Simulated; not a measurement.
## CdF2 (model structure): what the settings do to the optical spectrum

Aim: to see which settings the spectrum of CdF2 (model structure) depends on, and what each costs. The structure is a model built here, which may or may not match a known phase.

Method: DFT, PBE, plane-wave PAW, default files, scalar-relativistic, independent-particle optical response without local fields.

This is a report of a sequence of runs, with most program output left out.

### 1. Set-up

The cell holds 3 atoms: 1 Cd and 2 F. Cell: a = 2.960 Å, b = 2.960 Å, c = 28.210 Å, α = 90.0°, β = 90.0°, γ = 60.2°. All Cl replaced by F in a single layer of CdCl2. Vacuum lies along c. The height across the vacuum is the one that the program set for its solve, not the one typed.

### 2. Relaxation

Spectra hang on bond lengths, so the cell is first brought to its minimum.

This step: DFT, PBE, plane-wave PAW, default files, scalar-relativistic, relaxation.

File input.yaml:

```yaml
crystal:
  lattice:
    - [2.95993756, 0.0, 0.0]
    - [1.47006705, 2.56882686, 0.0]
    - [0.0, 0.0, 18.87396684]
  atoms:
    - { symbol: Cd, position: [0.66717091, 0.66549302, 0.5] }
    - { symbol: F, position: [0.0, 0.0, 0.55841449] }
    - { symbol: F, position: [0.33434183, 0.33098603, 0.44158551] }
  periodic: [true, true, false]
kpoints:
  mp_grid: { grid: [10, 10, 1] }
scf:
  occupations: { method: fermi_dirac, width: 0.05 }
hamiltonian:
  xc: pbe
  pseudopotentials: { kind: paw }
output:
  forces: true
  stress: true
relax:
  f_tol: 0.02
  max_steps: 50
  cell: {}
```

Run with:

```bash
$ dft run input.yaml --threads 4 --pin off --max-ram 8192MiB --backend cpu --events-out ev --progress --plain --runs-dir out
```

Run time: 16 s. Hardware: 4 threads of AMD EPYC 9R45, shared host; peak memory 0.78 GiB; 59 s of CPU time.

With the open boundary the program solves in a cell lengthened to 28.2 Å along the normal; volumes below are of that cell.

The steps of the relaxation:

```tsv
step	energy less that of the first step (eV)	largest force component (eV/Å)	volume (Å³)
1	0.0000	3.8660	214.50
2	-1.4364	1.0395	235.83
3	-1.8124	0.2664	258.27
4	-1.8285	0.0185	282.09
5	-1.8649	0.0246	271.20
6	-1.8647	0.0034	271.82
7*	-2.0907	0.0052	271.82
8	-2.1781	0.0111	285.78
9	-2.2023	0.0119	305.79
10	-2.2049	0.0015	304.07
11*	-2.2455	0.0035	304.07
12	-2.2456	0.0055	307.19
13	-2.2452	0.0028	308.21
14*	-2.2475	0.0031	308.21
```

Relaxation steps marked * repeat the geometry before them on a plane-wave basis chosen anew for their cell, so energy and pressure can jump there.

The run keeps the 2 symmetry operations that it works with, so distortions that break them were not tested.

```tsv
cell as run	before	after	change
a (Å)	2.960	3.552	+20.0 %
b (Å)	2.960	3.552	+20.0 %
γ (°)	60.22	60.01	-0.4 %
```

The atoms that moved most (Å, along periodic axes as changes of fractional coordinates times the final cell, across vacuum about the mean position):

```tsv
atom	dx	dy	dz	length
F3	0.000	0.004	0.108	0.108
F2	0.000	-0.004	-0.108	0.108
```

Final coordinates:

```cif
data_structure
_symmetry_space_group_name_H-M 'P 1'
_symmetry_Int_Tables_number 1
_cell_length_a 3.5516
_cell_length_b 3.5519
_cell_length_c 28.2101
_cell_angle_alpha 90.000
_cell_angle_beta 90.000
_cell_angle_gamma 60.005
_cell_volume 308.21
loop_
_atom_site_label
_atom_site_type_symbol
_atom_site_fract_x
_atom_site_fract_y
_atom_site_fract_z
_atom_site_occupancy
Cd1 Cd 0.66717 0.66549 0.33453 1
F2 F 0.00050 0.99883 0.36978 1
F3 F 0.33384 0.33216 0.29927 1
```

The relaxation ends with a largest force component of 0.0031 eV/Å.

### 3. Spectrum

With the density converged, the vertical transitions are summed over the zone.

This step: DFT, PBE, plane-wave PAW, default files, scalar-relativistic, independent-particle optical response without local fields.

File input.yaml:

```yaml
crystal:
  lattice:
    - [3.5516104583, 0.0067678617, 0.0]
    - [1.7697977974, 3.0795842981, 0.0]
    - [0.0, 0.0, 16.99]
  atoms:
    - { symbol: Cd, position: [0.6671709133, 0.6654930167, 0.5] }
    - { symbol: F, position: [0.0004977032, -0.0011693588, 0.5585402458] }
    - { symbol: F, position: [0.3338441235, 0.3321553922, 0.4414597542] }
kpoints:
  mp_grid: { grid: [9, 9, 1] }
scf:
  occupations: { method: fixed }
hamiltonian:
  xc: pbe
  pseudopotentials: { kind: paw }
output:
  optics:
    e_range: [0, 10]
    de: 0.05
    sigma: 0.15
    nscf_kmesh: { grid: [15, 15, 1] }
    bands: { spectra_wanted_up_to: 10 }
```

Wall time 19 s (4 threads); peak memory 1.5 GiB.

Numbers from this step:

```
static polarisability along x                         : 0.6194 Å
onset (0.5 % absorbance, or the direct gap if higher) : 4.856 eV
strongest absorbance peak                             : 9.487 eV
peak absorbance                                       : 7.481 %
least direct gap on the mesh                          : 3.872 eV
bands summed                                          : 29
spectra valid up to                                   : 14.40 eV
program's estimate of the k-sum error in Im epsilon   : 0.1 %
electrons in the f-sum                                : 5.094
```

The absorbance of the free sheet, E ∥ x or y by photon energy; read off at these points:

```tsv
photon energy (eV)	absorbance of the free sheet, E ∥ x or y (%)
3.500	0
3.750	0.00244
4.000	0.0495
4.250	0.134
4.500	0.215
4.750	0.308
5.000	1.52
5.200	2.75
5.250	2.73
5.500	2.47
5.750	2.33
6.000	2.22
6.250	2.12
6.500	2.03
6.750	1.95
7.000	1.87
7.250	2.26
7.500	2.76
7.750	2.68
8.000	2.58
8.250	2.58
8.500	2.78
8.750	3.07
9.000	3.83
9.250	5.80
9.500	7.47
9.750	4.12
10.000	2.50
```

The absorbance of the free sheet, E ∥ x or y has its highest peak at 9.5 eV. 

### 4. Functional r2SCAN

r2SCAN is a meta-GGA; through the kinetic-energy density it tends to open gaps somewhat over a GGA.

This step: DFT, r2SCAN, plane-wave PAW, default files, scalar-relativistic, independent-particle optical response without local fields.

input.yaml: that of step 3 with these lines changed.

```diff
@@ -14,3 +14,3 @@
 hamiltonian:
-  xc: pbe
+  xc: r2scan
   pseudopotentials: { kind: paw }
```

Wall time 37 s (4 threads); peak memory 2.1 GiB; 2.4 min of CPU time.

Numbers from this step:

```
static polarisability along x                         : 0.5338 Å
onset (0.5 % absorbance, or the direct gap if higher) : 5.559 eV
least direct gap on the mesh                          : 4.565 eV
bands summed                                          : 28
spectra valid up to                                   : 14.81 eV
program's estimate of the k-sum error in Im epsilon   : 0.15 %
electrons in the f-sum                                : 4.842
```

The absorbance of the free sheet has structure finer than the step of the table below, so its rows give means over 0.5 eV, whole bins alone (the curve runs from 0 to 10 eV). Peaks (eV: height): base run 9.50: 7.47; functional r2SCAN 5.90: 2.63.

The runs together. Table of absorbance of the free sheet by photon energy; means over each step:

```tsv
photon energy (eV)	base run (%)	functional r2SCAN (%)
3.5	2.4e-4	0
4.0	0.0559	0
4.5	0.215	0.0161
5.0	1.55	0.146
5.5	2.49	0.612
6.0	2.22	2.46
6.5	2.03	2.25
7.0	1.94	2.05
7.5	2.66	1.88
8.0	2.60	2.10
8.5	2.80	2.62
9.0	4.07	2.50
9.5	6.40	2.86
```

The static polarisability goes from 0.619 to 0.534 Å, the least direct gap goes from 3.87 to 4.56 eV and the onset goes from 4.86 to 5.56 eV, at 2.0 times the base run's time.

### 5. Sum at the mesh points, 15×15×1

Without k·p interpolation the sum runs over the mesh points alone, as most programs do it; it is cheaper and noisier.

This step: DFT, PBE, plane-wave PAW, default files, scalar-relativistic, independent-particle optical response without local fields.

input.yaml: that of step 4 with these lines changed.

```diff
@@ -14,3 +14,3 @@
 hamiltonian:
-  xc: r2scan
+  xc: pbe
   pseudopotentials: { kind: paw }
@@ -22,2 +22,3 @@
     nscf_kmesh: { grid: [15, 15, 1] }
+    kdotp_interpolation: "off"
     bands: { spectra_wanted_up_to: 10 }
```

The job ended after 14 s (4 threads; peak memory 1.2 GiB; 51 s of CPU time).

Read-outs, printed or worked out from the files:

```
static polarisability along x : 0.6196 Å
least direct gap on the mesh  : 3.872 eV
bands summed                  : 29
spectra valid up to           : 14.52 eV
electrons in the f-sum        : 5.100
```

The sum runs over mesh points 0.14 Å⁻¹ apart with no interpolation, so peaks are partly noise of the mesh and static values carry its error.

The absorbance of the free sheet has structure finer than the step of the table below, so its rows give means over 0.25 eV, whole bins alone (the curve runs from 0 to 10 eV). Peaks (eV: height): base run 9.500: 7.47; sum at the mesh points, 15×15×1 5.500: 2.97, 5.950: 2.94, 6.650: 3.05, 7.400: 3.44, 9.450: 7.88.

The runs together. Absorbance of the free sheet against photon energy; means over each step:

```tsv
photon energy (eV)	base run (%)	sum at the mesh points, 15×15×1 (%)
3.50	2.5e-5	8.6e-6
3.75	0.00475	0.00479
4.00	0.0513	0.0489
4.25	0.134	0.143
4.50	0.215	0.202
4.75	0.347	0.331
5.00	1.54	1.63
5.25	2.67	2.49
5.50	2.47	2.75
5.75	2.33	1.96
6.00	2.22	2.66
6.25	2.12	1.73
6.50	2.03	2.16
6.75	1.95	2.22
7.00	1.88	1.36
7.25	2.28	2.61
7.50	2.73	2.85
7.75	2.68	2.27
8.00	2.59	2.88
8.25	2.59	2.62
8.50	2.79	2.60
8.75	3.09	3.23
9.00	3.91	3.88
9.25	5.79	5.70
9.50	7.07	7.20
9.75	4.31	4.21
```

The static polarisability hardly moves (0.6194 to 0.6196 Å) and the least direct gap stays at 3.87 eV, in 77 % of the base run's time.

### 6. Another setting tried

In this try the input is made faulty on purpose, to show what that does.

The cell differs from the one that the last finished run ended in (a 3.552 → 6.712 Å, b 3.552 → 6.712 Å, c 16.990 → 32.106 Å).

input.yaml: that of step 5 with these lines changed.

```diff
@@ -2,5 +2,5 @@
   lattice:
-    - [3.5516104583, 0.0067678617, 0.0]
-    - [1.7697977974, 3.0795842981, 0.0]
-    - [0.0, 0.0, 16.99]
+    - [6.71157098, 0.0127894, 0.0]
+    - [3.34443309, 5.81957083, 0.0]
+    - [0.0, 0.0, 32.10644644]
   atoms:
@@ -13,2 +13,3 @@
   occupations: { method: fixed }
+  max_iter: 75
 hamiltonian:
@@ -22,3 +23,2 @@
     nscf_kmesh: { grid: [15, 15, 1] }
-    kdotp_interpolation: "off"
     bands: { spectra_wanted_up_to: 10 }
```

The job ended after 2.3 min (4 threads; peak memory 4.2 GiB).

The run was cut off at the time limit after its SCF cycle had converged; no result of it is taken.

The program's message: “Error: SIGTERM received: cancelled by the caller after 0 completed Lanczos steps of the optical spectra's completion, in an analysis behind the self-consistent cycle: that cycle's result was reported, …”

The fault put into the input: a lattice typed in bohr (crystal.lattice).

The base run's input doesn't have this fault.

### 7. Settings drawn wide

A run with unusual but legal settings.

input.yaml, the sections that differ from step 6:

```yaml
crystal:
  lattice:
    - [3.5516104583, 0.0067678617, 0.0]
    - [1.7697977974, 3.0795842981, 0.0]
    - [0.0, 0.0, 16.99]
  atoms:
    - { symbol: Cd, position: [0.6671709133, 0.6654930167, 0.5] }
    - { symbol: F, position: [0.0004977032, -0.0011693588, 0.5585402458] }
    - { symbol: F, position: [0.3338441235, 0.3321553922, 0.4414597542] }
scf:
  occupations: { method: fixed }
  algorithm: density_mixing
hamiltonian:
  xc: pbe
  pseudopotentials: { kind: paw_fr }
magnetization:
  noncollinear: true
  spin_orbit: true
# kpoints, output: as in step 6
```

Wall time 97 s (4 threads); peak memory 3.9 GiB.

Read-outs, printed or worked out from the files:

- static polarisability along x: 0.6207 Å
- onset (0.5 % absorbance, or the direct gap if higher): 4.852 eV
- strongest absorbance peak: 9.462 eV
- peak absorbance: 7.494 %
- least direct gap on the mesh: 3.833 eV
- bands summed: 56
- spectra valid up to: 14.01 eV
- program's estimate of the k-sum error in Im epsilon: 0.11 %
- electrons in the f-sum: 4.896

The absorbance of the free sheet has structure finer than the step of the table below, so its rows give means over 0.5 eV, whole bins alone (the curve runs from 0 to 10 eV). Peaks (eV: height): base run 9.50: 7.47; settings drawn wide 9.45: 7.49.

The runs together. Table of absorbance of the free sheet by photon energy; means over each step:

```tsv
photon energy (eV)	base run (%)	settings drawn wide (%)
3.5	2.4e-4	3.2e-4
4.0	0.0559	0.0575
4.5	0.215	0.218
5.0	1.55	1.54
5.5	2.49	2.49
6.0	2.22	2.23
6.5	2.03	2.03
7.0	1.94	1.96
7.5	2.66	2.67
8.0	2.60	2.59
8.5	2.80	2.80
9.0	4.07	4.11
9.5	6.40	6.42
```

The static polarisability hardly moves (0.6194 to 0.6207 Å), the least direct gap goes from 3.87 to 3.83 eV and the onset hardly moves (4.856 to 4.852 eV), at 5.2 times the base run's time.

### 8. Open boundary along the normal

A sheet's results per area should not hang on the cell's height; this step tests that.

input.yaml, the sections that differ from step 7:

```yaml
crystal:
  lattice:
    - [3.5516104583, 0.0067678617, 0.0]
    - [1.7697977974, 3.0795842981, 0.0]
    - [0.0, 0.0, 16.99]
  atoms:
    - { symbol: Cd, position: [0.6671709133, 0.6654930167, 0.5] }
    - { symbol: F, position: [0.0004977032, -0.0011693588, 0.5585402458] }
    - { symbol: F, position: [0.3338441235, 0.3321553922, 0.4414597542] }
  periodic: [true, true, false]
scf:
  occupations: { method: fixed }
hamiltonian:
  xc: pbe
  pseudopotentials: { kind: paw }
# kpoints, output: as in step 7
# magnetization: removed
```

It took 27 s on 4 threads; peak memory 2.1 GiB.

Numbers from this step:

* static polarisability along x: 0.6197 Å
* onset (0.5 % absorbance, or the direct gap if higher): 4.856 eV
* strongest absorbance peak: 9.482 eV
* peak absorbance: 7.333 %
* least direct gap on the mesh: 3.872 eV
* bands summed: 30
* spectra valid up to: 13.74 eV
* program's estimate of the k-sum error in Im epsilon: 0.16 %
* electrons in the f-sum: 4.690

The runs together. Table of absorbance of the free sheet by photon energy; read off at these points:

```tsv
photon energy (eV)	base run (%)	open boundary along the normal (%)
3.500	0	0
3.750	0.00244	0.00244
4.000	0.0495	0.0495
4.250	0.134	0.134
4.500	0.215	0.215
4.750	0.308	0.308
5.000	1.52	1.52
5.200	2.75	2.75
5.250	2.73	2.73
5.500	2.47	2.47
5.750	2.33	2.33
6.000	2.22	2.22
6.250	2.12	2.12
6.500	2.03	2.03
6.750	1.95	1.95
7.000	1.87	1.87
7.250	2.26	2.27
7.500	2.76	2.75
7.750	2.68	2.68
8.000	2.58	2.58
8.250	2.58	2.58
8.500	2.78	2.78
8.750	3.07	3.07
9.000	3.83	3.92
9.250	5.80	5.89
9.500	7.47	7.31
9.750	4.12	4.02
10.000	2.50	2.52
```

The static polarisability hardly moves (0.6194 to 0.6197 Å), the least direct gap stays at 3.87 eV and the onset stays at 4.86 eV, at 1.4 times the base run's time.

### 9. Runs side by side

Missteps, static runs and runs along another axis are left out of this table.

Times are for 4 threads of AMD EPYC 9R45, shared host. The runs compared:

```tsv
no.	run	static polarisability along x (Å)	least direct gap on the mesh (eV)	time	memory (GiB)
1	spectrum	0.6194	3.872	19 s	1.5
2	functional r2SCAN	0.5338	4.565	37 s	2.1
3	sum at the mesh points, 15×15×1 (k not converged)	0.6196	3.872	14 s	1.2
4	settings drawn wide	0.6207	3.833	97 s	3.9
5	open boundary along the normal	0.6197	3.872	27 s	2.1
```

### 10. Results

```
static polarisability along x                         : 0.619 Å
onset (0.5 % absorbance, or the direct gap if higher) : 4.86 eV
strongest absorbance peak                             : 9.49 eV
peak absorbance                                       : 7.48 %
```

**Reading.** The static polarisability, missteps apart, moves most in “functional r2SCAN” (-14 %). It changes by under 1 % in “settings drawn wide”, “open boundary along the normal” and “sum at the mesh points, 15×15×1”. The absorbance passes 0.5 % only at 4.86 eV, 0.98 eV above the least direct gap: the lowest transitions are weak or forbidden for this polarisation, or few states take part. Across the runs of step 9 the static polarisability along x runs from 0.534 Å (functional r2SCAN) to 0.621 Å (settings drawn wide), while the wall time spans a factor of 6.8. Excitons and phonon-assisted transitions are missing, and so are local fields; PBE gaps are as a rule too small, which pulls the onset down and the polarisability up. In the base run ε includes the program's bounded estimate of what the bands above those summed add. In the base run the cell is 17.0 Å high, and the in-plane polarisability is (ε − 1) times that height over 4π; a run in another cell uses its own height. Besides steps told in other documents, this task had 1 step that ran out of time; those not told in a step above aren't shown.

[Logs are printed without paths, hosts, clocks, repeated set-up lines and the standing remarks that a program may print on its own settings, such as how far it seeks lower states.]

[Hosts, paths, dates, database ids (printed as entryN), source tags and the programs' standing remarks are cut or masked in the printed files.]
